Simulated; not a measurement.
**The complex V_P-Be_B in BP (F-43m) at charge +2**

Aim: the structure, spin and electronic states of V_P-Be_B in BP (F-43m) with charge +2. The model is a cell of 54 host atoms with 1 site emptied and Be put on another atom's site.

Calculated with an electronic-structure code; plane-wave PAW DFT, r2SCAN; relaxation and single points of a defect supercell at fixed charge in a uniform background.

### Step 1. Set-up

The cell holds 53 atoms: 26 B, 26 P and 1 Be. Its edges and angles: a = 9.623 Å, b = 9.623 Å, c = 9.623 Å, α = 60.0°, β = 60.0°, γ = 60.0°. It derives from BP (space group F-43m). Nearest the centre at fractional (0.292, 0.625, 0.625): Be34 at 0.98 Å, P15 at 2.47 Å, P11 at 2.47 Å, P27 at 2.47 Å, B16 at 2.47 Å, B28 at 2.47 Å, B32 at 2.47 Å, B5 at 3.35 Å. The cell carries charge +2.

The host's dielectric constants go in as inputs: 9.31 for the electrons alone, 9.42 with the ions, computed on the host (DFPT, PBEsol, on the r2SCAN cell), and a cell off the functional's own equilibrium shifts the ionic part.

The cell's shortest repeat is 9.6 Å.

### Step 2. Relaxing the atoms, r2SCAN

Random displacements of about 0.05 Å break the site symmetry at the start, so that the relaxation can reach a distorted minimum if there is one. Forces are taken on a 2×2×2 shifted mesh. The cell holds 2 electrons fewer than the neutral one, with a uniform background that keeps it neutral on the whole.

The input, qp2.relax/input.yaml:

```yaml
crystal:
  lattice:
    - [0.0, 6.80455623, 6.80455623]
    - [6.80455623, 0.0, 6.80455623]
    - [6.80455623, 6.80455623, 0.0]
  atoms:
    - { symbol: B, position: [0.0, 0.0, 0.0] }
    - { symbol: P, position: [0.25, 0.25, 0.25] }
    - { symbol: B, position: [0.0, 0.0, 0.33333333] }
    - { symbol: P, position: [0.25, 0.25, 0.58333333] }
    - { symbol: B, position: [0.0, 0.0, 0.66666667] }
    - { symbol: P, position: [0.25, 0.25, 0.91666667] }
    - { symbol: B, position: [0.0, 0.33333333, 0.0] }
    - { symbol: P, position: [0.25, 0.58333333, 0.25] }
    - { symbol: B, position: [0.0, 0.33333333, 0.33333333] }
    - { symbol: B, position: [0.0, 0.33333333, 0.66666667] }
    - { symbol: P, position: [0.25, 0.58333333, 0.91666667] }
    - { symbol: B, position: [0.0, 0.66666667, 0.0] }
    - { symbol: P, position: [0.25, 0.91666667, 0.25] }
    - { symbol: B, position: [0.0, 0.66666667, 0.33333333] }
    - { symbol: P, position: [0.25, 0.91666667, 0.58333333] }
    - { symbol: B, position: [0.0, 0.66666667, 0.66666667] }
    - { symbol: P, position: [0.25, 0.91666667, 0.91666667] }
    - { symbol: B, position: [0.33333333, 0.0, 0.0] }
    - { symbol: P, position: [0.58333333, 0.25, 0.25] }
    - { symbol: B, position: [0.33333333, 0.0, 0.33333333] }
    - { symbol: P, position: [0.58333333, 0.25, 0.58333333] }
    - { symbol: B, position: [0.33333333, 0.0, 0.66666667] }
    - { symbol: P, position: [0.58333333, 0.25, 0.91666667] }
    - { symbol: B, position: [0.33333333, 0.33333333, 0.0] }
    - { symbol: P, position: [0.58333333, 0.58333333, 0.25] }
    - { symbol: B, position: [0.33333333, 0.33333333, 0.33333333] }
    - { symbol: P, position: [0.58333333, 0.58333333, 0.58333333] }
    - { symbol: B, position: [0.33333333, 0.33333333, 0.66666667] }
    - { symbol: P, position: [0.58333333, 0.58333333, 0.91666667] }
    - { symbol: B, position: [0.33333333, 0.66666667, 0.0] }
    - { symbol: P, position: [0.58333333, 0.91666667, 0.25] }
    - { symbol: B, position: [0.33333333, 0.66666667, 0.33333333] }
    - { symbol: P, position: [0.58333333, 0.91666667, 0.58333333] }
    - { symbol: Be, position: [0.33333333, 0.66666667, 0.66666667] }
    - { symbol: P, position: [0.58333333, 0.91666667, 0.91666667] }
    - { symbol: B, position: [0.66666667, 0.0, 0.0] }
    - { symbol: P, position: [0.91666667, 0.25, 0.25] }
    - { symbol: B, position: [0.66666667, 0.0, 0.33333333] }
    - { symbol: P, position: [0.91666667, 0.25, 0.58333333] }
    - { symbol: B, position: [0.66666667, 0.0, 0.66666667] }
    - { symbol: P, position: [0.91666667, 0.25, 0.91666667] }
    - { symbol: B, position: [0.66666667, 0.33333333, 0.0] }
    - { symbol: P, position: [0.91666667, 0.58333333, 0.25] }
    - { symbol: B, position: [0.66666667, 0.33333333, 0.33333333] }
    - { symbol: P, position: [0.91666667, 0.58333333, 0.58333333] }
    - { symbol: B, position: [0.66666667, 0.33333333, 0.66666667] }
    - { symbol: P, position: [0.91666667, 0.58333333, 0.91666667] }
    - { symbol: B, position: [0.66666667, 0.66666667, 0.0] }
    - { symbol: P, position: [0.91666667, 0.91666667, 0.25] }
    - { symbol: B, position: [0.66666667, 0.66666667, 0.33333333] }
    - { symbol: P, position: [0.91666667, 0.91666667, 0.58333333] }
    - { symbol: B, position: [0.66666667, 0.66666667, 0.66666667] }
    - { symbol: P, position: [0.91666667, 0.91666667, 0.91666667] }
  host:
    repeats: [3, 3, 3]
    atoms:
      - { symbol: B, position: [0.0, 0.0, 0.0] }
      - { symbol: P, position: [0.75, 0.75, 0.75] }
total_charge: 2
basis:
  ecutwfc: 500
  xc_grid: 2
hamiltonian:
  xc: r2scan
  pseudopotentials: { kind: paw, paw: { folder: soft_1 } }
kpoints:
  mp_grid: { grid: [2, 2, 2], shift: [0.5, 0.5, 0.5] }
scf:
  occupations: { method: fixed }
  max_iter: 60
output:
  forces: true
  charged_corrections:
    epsilon: 9.31
    static_epsilon: 9.42
    defect_position: [0.291667, 0.625, 0.625]
relax:
  f_tol: 0.02
  max_steps: 80
  random_displacement: { amplitude: 0.05, seed: 6926 }
checkpoint:
  write: "../qp2.relax.run"
  compress: false
  write_wavefunctions: true
  write_every: 100000
```

On the command line:

```sh
> dft run input.yaml --threads 4 --pin off --max-ram 7536MiB --backend cpu --events-out ev --progress --plain --runs-dir out
```

Numbers of over 12 decimals in the logs are rounded to 6 here.

The log of the run:

```text
[... repeated set-up lines and file paths are left out, and long positions are rounded to six places ...]
Engine: dft, aarch64-unknown-linux-gnu
Pseudopotentials: kind: paw
Pseudopotential: B, paw, valence charge 3, recommended cutoff 500 eV (meta_gga), soft_1/B.paw
Pseudopotential: P, paw, valence charge 5, recommended cutoff 500 eV (meta_gga), soft_1/P.paw
Pseudopotential: Be, paw, valence charge 2, recommended cutoff 500 eV (meta_gga), soft_1/Be.paw
Functional definition: r2SCAN
  parameter k0 = 0.174
  parameter k1 = 0.065
  parameter a1 = 4.9479
  exchange = r2scan_x(k0 = k0, k1 = k1, a1 = a1)
  correlation = r2scan_c
Crystal: 53 atoms, lattice volume = 630.129 Å³
Basis set: ecut = 500 eV, 16049 PW (Γ), exchange–correlation on 144×144×144 points (8 copies of the dense FFT grid, shifted against one another)
Bands: 157, of which v1, the nominal top of the filled ones, is band 104 counted from 1 (103 counted from 0)
Symmetry: 1 space group operations
k-points: 4 of 8 (time reversal used)
Non-local potential: B, projectors of the file, l = 0: 2, l = 1: 2, l = 2: 1
Non-local potential: P, projectors of the file, l = 0: 2, l = 1: 2, l = 2: 1
Non-local potential: Be, projectors of the file, l = 0: 2, l = 1: 2, l = 2: 1
PAW form: soft (Blöchl's): semilocal exchange-correlation on the pseudo side does not see the compensation charge
PAW frozen core: B, regenerated for the run's functional (the file was generated under x = pbe(κ = 0.804, μ = 0.219515), c = pbe(β = 0.066725))
PAW frozen core: P, regenerated for the run's functional (the file was generated under x = pbe(κ = 0.804, μ = 0.219515), c = pbe(β = 0.066725))
PAW frozen core: Be, regenerated for the run's functional (the file was generated under x = pbe(κ = 0.804, μ = 0.219515), c = pbe(β = 0.066725))
PAW one-centre angular grid: B, 302 points (default); XC on 223 of its mesh's 2233 points in the sphere
PAW one-centre angular grid: P, 302 points (default); XC on 160 Gauss nodes
PAW one-centre angular grid: Be, 302 points (default); XC on 224 Gauss nodes
Initial density: superposition of atomic densities (chi_scale 0.1, normalization cell, long waves kept (reshape's long-wave potential 0.06 eV rms))
Initial wavefunctions: pseudopotential atomic-orbital guess
Functional: x = r2scan, c = r2scan; τ floored in thin density (d = 2e-4 eV/Å³)
SCF iter   1: F=—  HF=-23947.746209 eV  |F-HF|=—  |Δ(HF+E_count)|=         —  Δρ=8.48e-2  dr2=5.16e1  dr2_τ=5.08e0  ethr=3.10e-3  ⟨swp⟩=5.0  Hψ=2389  notcnv=0  defer=197
preconditioner: auto → Resta (q_TF=auto, 2.268 Å⁻¹)  ε∞=4.5  [insulator: Δε(μ)=0.150 eV  Ē_g=11.476 eV  n_scr=136 (ndim 8)  ℏωp=21.3 eV  f_vac=0.000  ε∞_Penn≈4.5]
SCF iter   2: F=—  HF=-23938.737247 eV  |F-HF|=—  |Δ(HF+E_count)|=    9.01e0  Δρ=4.14e-2  dr2=1.08e1  dr2_τ=2.52e-1  ethr=3.10e-3  ⟨swp⟩=3.0  Hψ=1098  notcnv=0  defer=203
SCF iter   3: F=—  HF=-23937.871306 eV  |F-HF|=—  |Δ(HF+E_count)|=   8.66e-1  Δρ=1.42e-2  dr2=3.20e0  dr2_τ=8.85e-2  ethr=3.10e-3  ⟨swp⟩=3.0  Hψ=749  notcnv=0  defer=201
SCF iter   4: F=—  HF=-23937.721771 eV  |F-HF|=—  |Δ(HF+E_count)|=   1.50e-1  Δρ=4.06e-3  dr2=2.03e-1  dr2_τ=5.72e-3  ethr=1.54e-3  ⟨swp⟩=2.2  Hψ=683  notcnv=0  defer=203
SCF iter   5: F=—  HF=-23937.725962 eV  |F-HF|=—  |Δ(HF+E_count)|=   4.19e-3  Δρ=1.46e-3  dr2=3.44e-2  dr2_τ=6.69e-4  ethr=9.78e-5  ⟨swp⟩=3.8  Hψ=798  notcnv=0  defer=204
SCF iter   6: F=—  HF=-23937.725188 eV  |F-HF|=—  |Δ(HF+E_count)|=   7.74e-4  Δρ=6.98e-4  dr2=9.16e-3  dr2_τ=1.62e-4  ethr=1.65e-5  ⟨swp⟩=3.5  Hψ=692  notcnv=0  defer=204
SCF iter   7: F=—  HF=-23937.723977 eV  |F-HF|=—  |Δ(HF+E_count)|=   1.21e-3  Δρ=1.77e-4  dr2=7.85e-4  dr2_τ=1.06e-5  ethr=4.40e-6  ⟨swp⟩=2.8  Hψ=817  notcnv=0  defer=204
SCF iter   8: F=—  HF=-23937.723847 eV  |F-HF|=—  |Δ(HF+E_count)|=   1.30e-4  Δρ=6.88e-5  dr2=1.11e-4  dr2_τ=1.51e-6  ethr=3.78e-7  ⟨swp⟩=2.2  Hψ=744  notcnv=0  defer=204
SCF iter   9: F=—  HF=-23937.723838 eV  |F-HF|=—  |Δ(HF+E_count)|=   9.24e-6  Δρ=2.28e-5  dr2=1.22e-5  dr2_τ=3.04e-7  ethr=5.33e-8  ⟨swp⟩=2.0  Hψ=709  notcnv=0  defer=204
SCF iter  10: F=-23937.723837 eV  HF=-23937.723837 eV  |F-HF|=7.85e-7  |Δ(HF+E_count)|=   5.43e-7  Δρ=8.00e-6  dr2=1.28e-6  dr2_τ=3.91e-8  ethr=4.81e-9  ⟨swp⟩=5.0  Hψ=1857  notcnv=0
SCF 1 converged in 10 iterations: F = -23937.723837 eV  dr2 = 1.28e-6
  greatest PAW one-centre occupation: 0.772 electrons in one spin orbital (limit 2), on the P atom at site 14 (counted from 0), in its partial waves of l = 0
relax step   1: F+E_penalty+E_count = -23937.72383663 eV  Δ(F+E_penalty+E_count) = +0.000e0 eV  max|allowed force component| = 2.542e0 eV/Å  Δτ_max = 0.0000 Å  (10 SCF iters, dr2 threshold 1.00e-5 eV, accepted)
[... the SCF cycles and remarks between the steps are left out from here to the last step ...]
relax step   2: F+E_penalty+E_count = -23939.23513991 eV  Δ(F+E_penalty+E_count) = -1.511e0 eV  max|allowed force component| = 1.311e0 eV/Å  Δτ_max = 0.0996 Å  (12 SCF iters, dr2 threshold 1.00e-4 eV, accepted)
relax step   3: F+E_penalty+E_count = -23939.81455777 eV  Δ(F+E_penalty+E_count) = -5.794e-1 eV  max|allowed force component| = 5.451e-1 eV/Å  Δτ_max = 0.1598 Å  (14 SCF iters, dr2 threshold 1.00e-4 eV, accepted)
relax step   4: F+E_penalty+E_count = -23939.88446218 eV  Δ(F+E_penalty+E_count) = -6.990e-2 eV  max|allowed force component| = 6.406e-1 eV/Å  Δτ_max = 0.1947 Å  (6 SCF iters, dr2 threshold 5.14e-5 eV, accepted)
relax step   5: F+E_penalty+E_count = -23940.05030124 eV  Δ(F+E_penalty+E_count) = -1.658e-1 eV  max|allowed force component| = 3.031e-1 eV/Å  Δτ_max = 0.1094 Å  (5 SCF iters, dr2 threshold 7.09e-5 eV, accepted)
relax step   6: F+E_penalty+E_count = -23940.08262725 eV  Δ(F+E_penalty+E_count) = -3.233e-2 eV  max|allowed force component| = 1.934e-1 eV/Å  Δτ_max = 0.1066 Å  (5 SCF iters, dr2 threshold 2.06e-5 eV, accepted)
relax step   7: F+E_penalty+E_count = -23940.08735085 eV  Δ(F+E_penalty+E_count) = -4.724e-3 eV  max|allowed force component| = 2.319e-2 eV/Å  Δτ_max = 0.0085 Å  (4 SCF iters, dr2 threshold 8.38e-6 eV, accepted)
relax step   8: F+E_penalty+E_count = -23940.08756264 eV  Δ(F+E_penalty+E_count) = -2.118e-4 eV  max|allowed force component| = 6.394e-3 eV/Å  Δτ_max = 0.0033 Å  (4 SCF iters, accepted)
relax step   9: F+E_penalty+E_count = -23940.08759106 eV  Δ(F+E_penalty+E_count) = -2.842e-5 eV  max|allowed force component| = 6.333e-3 eV/Å  Δτ_max = 0.0018 Å  (4 SCF iters, accepted)
relax step  10: F+E_penalty+E_count = -23940.08762750 eV  Δ(F+E_penalty+E_count) = -3.644e-5 eV  max|allowed force component| = 7.269e-3 eV/Å  Δτ_max = 0.0017 Å  (4 SCF iters, accepted)
SCF iter   1: F=—  HF=-23940.088016 eV  |F-HF|=—  |Δ(HF+E_count)|=         —  Δρ=3.30e-4  dr2=7.07e-4  dr2_τ=6.78e-5  ethr=2.16e-6  ⟨swp⟩=4.2  Hψ=1250  notcnv=0  defer=203
SCF iter   2: F=—  HF=-23940.087913 eV  |F-HF|=—  |Δ(HF+E_count)|=   1.03e-4  Δρ=1.58e-4  dr2=1.31e-4  dr2_τ=1.20e-6  ethr=3.40e-7  ⟨swp⟩=1.8  Hψ=663  notcnv=0  defer=203
SCF iter   3: F=—  HF=-23940.087897 eV  |F-HF|=—  |Δ(HF+E_count)|=   1.62e-5  Δρ=1.93e-5  dr2=1.56e-6  dr2_τ=1.56e-7  ethr=6.28e-8  ⟨swp⟩=2.5  Hψ=904  notcnv=0  defer=203
SCF iter   4: F=—  HF=-23940.087695 eV  |F-HF|=—  |Δ(HF+E_count)|=   2.02e-4  Δρ=6.27e-6  dr2=1.70e-7  dr2_τ=5.70e-9  ethr=4.81e-11  ⟨swp⟩=6.0  Hψ=2214  notcnv=0
SCF iter   5: F=-23940.087695 eV  HF=-23940.087695 eV  |F-HF|=3.91e-9  |Δ(HF+E_count)|=   8.50e-8  Δρ=1.22e-6  dr2=1.62e-8  dr2_τ=6.90e-10  ethr=4.81e-11  ⟨swp⟩=5.0  Hψ=1792  notcnv=0
SCF 11 converged in 5 iterations: F = -23940.087695 eV  dr2 = 1.62e-8
relax step  11: F+E_penalty+E_count = -23940.08769463 eV  Δ(F+E_penalty+E_count) = -6.713e-5 eV  max|allowed force component| = 1.015e-2 eV/Å  Δτ_max = 0.0024 Å  (5 SCF iters, accepted)
NSCF: frozen V_eff on 4 k-points
the band table was solved once a step of the walk had ended and its energy, with any forces and stress, was formed, with the checks that follow a solve (3863 applications of the Hamiltonian). They found nothing against the state; [...]
iter 1 solved again at ethr=7.80e-12 eV; its pass at ethr=3.10e-3 eV (dr2=1.62e-8 eV) is discarded
SCF iter   1: F=—  HF=-23940.087695 eV  |F-HF|=—  |Δ(HF+E_count)|=         —  Δρ=1.22e-6  dr2=1.62e-8  dr2_τ=6.93e-10  ethr=7.80e-12  ⟨swp⟩=1.0  Hψ=1752  notcnv=0
SCF iter   2: F=-23940.087695 eV  HF=-23940.087695 eV  |F-HF|=1.48e-9  |Δ(HF+E_count)|=   1.00e-9  Δρ=6.94e-7  dr2=3.43e-9  dr2_τ=5.92e-11  ethr=7.80e-12  ⟨swp⟩=3.2  Hψ=1361  notcnv=0
SCF 12 converged in 2 iterations: F = -23940.087695 eV  dr2 = 3.43e-9
NSCF: frozen V_eff on 4 k-points
the band table was solved once a step of the walk had ended and its energy, with any forces and stress, was formed, with the checks that follow a solve (2465 applications of the Hamiltonian). They found nothing against the state; [...]
SCF converged after 2 iterations
Free energy (F): -23940.087695 eV
Harris-Foulkes:  -23940.087695 eV  (|F-HF|=1.48e-9)
Internal energy: -23940.087695 eV  (E = F + TS)
E sigma→0 (E₀):  -23940.087695 eV
Fermi energy:    8.513218 eV
--- Per-component energies (eV) ---
  E_band       = 418.803712
  E_kinetic    = 3121.909016
  E_local      = -1966.286609  (includes V_loc(G=0)·N_el)
  E_nonlocal   = 1015.534292
  E_hartree    = 604.745278
  E_xc         = -2635.451643
  E_vxc        = -2823.237151  (∫ρ·V_xc dr)
  E_paw        = -16845.993598  (= ΣΔE_a)
  E_vpaw       = -266.518311  (= ΣTr[D̂ρ^β])
  E_aug_tail   = 0.000007  (compensation charges beyond the density's cutoff)
  E_vtau       = 127.911491  (kinetic-family band-sum trace: ∫τ·v_τ [+ j·A + Jᵃ·Aᵃ] dr)
  E_ewald      = -7231.691014
  E_core_change = -2.853423  (= ΣΔE_core)
  E_smearing   = -0.000000  (= −TS)
  E_closure    = -0.000000  (closes the sum)
  E_deformation_potential = 31.726872  (in the stress; not in F)
  Σ components = -23940.087695   (vs F -23940.087695, Δ=0.00e0)
--- Forces (eV/Å), atoms counted from 1 ---
  atom   1  B     -0.00074802    -0.00256812     0.00128558
  atom   2  P      0.00415897     0.00374265    -0.00705620
  [... 2 atoms left out ...]
  atom   5  B     -0.00023718    -0.00499789     0.00718640
  [... 5 atoms left out ...]
  atom  11  P      0.00290766     0.00338974    -0.00191506
  atom  12  B     -0.00098501    -0.00178922     0.00431361
  [... 2 atoms left out ...]
  atom  15  P      0.00315519     0.01014699    -0.00824115
  atom  16  B      0.00221821     0.00570439     0.00200177
  [... 3 atoms left out ...]
  atom  20  B     -0.00271965    -0.00300972     0.00316569
  [... 6 atoms left out ...]
  atom  27  P      0.00872580     0.00237827    -0.00742314
  atom  28  B      0.00558058     0.00219085     0.00146584
  [... 3 atoms left out ...]
  atom  32  B      0.00336214     0.00046796     0.00196184
  [... 1 atom left out ...]
  atom  34  Be    -0.00680335    -0.00959287     0.00181477
  [... 19 atoms left out ...]
  max |Σ_I F_I| component: 4.16e-3 eV/Å
--- Charged-cell corrections in eV (Makov–Payne, q = +2.000 e, ε = 9.420) ---
  F (periodic)     = -23940.087695  (uncorrected; the corrections below are reported, never added to it)
  E_corr1          = +1.029977  (monopole, q²α_M/2εL)
  F Makov-Payne    = -23939.057718  (F + E_corr1; no measured alignment; for a localised charge, not one spread in a band: unchecked)
  no potential alignment in this run, which stands beside a crystal: run the host's input off dft write-host-input, and read the two finished runs by dft place-levels (neither reads a slab, a wire or a sheet, whose cell leaves a vacuum)
--- Band table (eV) ---
  k-point 0: bands = ["-7.2069", "-6.2015", "-5.6320", "-5.6295", [... 149 left out ...] "15.0590", "15.0609", "15.3228", "15.5134"]
  k-point 1: bands = ["-6.8856", "-6.5290", "-6.1834", "-5.9435", [... 149 left out ...] "15.1961", "15.2606", "15.3069", "15.3911"]
  [... further k-points left out ...]
--- Relaxed structure (11 steps of the walk, 11 accepted, 0 SCFs on fresh bases) ---
  F+E_penalty+E_count = -23940.08769463 eV   max|allowed force component| = 1.015e-2 eV/Å
  atoms:
    - { symbol: B, position: [0.000127, 0.000203, 2.8401338225725098e-5] }
    - { symbol: P, position: [0.250698, 0.251750, 0.249170] }
    [... 2 atoms left out ...]
    - { symbol: B, position: [-0.001735, 0.002897, 0.667584] }
    [... 5 atoms left out ...]
    - { symbol: P, position: [0.244288, 0.579347, 0.926091] }
    - { symbol: B, position: [-0.001806, 0.667258, 0.003614] }
    [... 2 atoms left out ...]
    - { symbol: P, position: [0.244455, 0.929088, 0.576496] }
    - { symbol: B, position: [-0.040892, 0.681705, 0.681055] }
    [... 3 atoms left out ...]
    - { symbol: B, position: [0.334556, 0.003251, 0.331066] }
    [... 6 atoms left out ...]
    - { symbol: P, position: [0.594043, 0.579361, 0.576384] }
    - { symbol: B, position: [0.348167, 0.292595, 0.680868] }
    [... 3 atoms left out ...]
    - { symbol: B, position: [0.348353, 0.681742, 0.291916] }
    [... 1 atom left out ...]
    - { symbol: Be, position: [0.337872, 0.670565, 0.670845] }
    [... 19 atoms left out ...]
```

It took 4.4 min on 4 threads of Arm Neoverse V1, shared host; peak memory 2.9 GiB.

Relaxation path:

```csv
step,energy less that of the first step (eV),largest force component (eV/Å)
1,0.0000,2.5421
2,-1.5113,1.3111
3,-2.0907,0.5451
4,-2.1606,0.6406
5,-2.3265,0.3031
6,-2.3588,0.1934
7,-2.3635,0.0232
8,-2.3637,0.0064
9,-2.3638,0.0063
10,-2.3638,0.0073
11,-2.3639,0.0102
```

The atoms that moved most (Å, from the sites as typed, ahead of the random displacement, the mean shift of all atoms taken out):

```
atom      dx      dy      dz  length
 B28  -0.181   0.198  -0.181   0.324
 B16   0.199  -0.180  -0.181   0.324
 B32  -0.180  -0.179   0.200   0.323
 P15   0.037  -0.083   0.042   0.100
Be34   0.054   0.060   0.052   0.096
 P27  -0.075   0.026   0.041   0.089
 P11   0.036   0.026  -0.071   0.084
 P47   0.012   0.038  -0.003   0.040
```

The largest force component ends at 0.0102 eV/Å, within the tolerance of 0.02 eV/Å. The energy fell by 2.36 eV, counted from the randomly displaced start.

Neighbours of the ideal centre at the end:

| atom | distance (Å) |
| --- | --- |
| Be34 | 1.081 |
| P11 | 2.530 |
| P27 | 2.539 |
| P15 | 2.550 |
| B28 | 2.766 |
| B16 | 2.766 |
| B32 | 2.769 |
| P6 | 3.352 |
| P47 | 3.353 |
| P21 | 3.356 |
| P51 | 3.357 |
| P25 | 3.359 |
| P13 | 3.360 |
| B5 | 3.381 |
| B24 | 3.382 |
| B46 | 3.383 |

(Part 1 of 2 ends here.)

[Logs are printed without paths, hosts, clocks, repeated set-up lines and the standing remarks that a program may print on its own settings, such as how far it seeks lower states.]

[Hosts, paths, dates, database ids (printed as entryN), source tags and the programs' standing remarks are cut or masked in the printed files.]

[A defect's name tells the site on which it was built; relaxed atoms can leave that site.]

[For some hosts the program warned that the k-mesh of the response run may be too coarse for force constants and the static dielectric constant; such warnings are not shown here.]
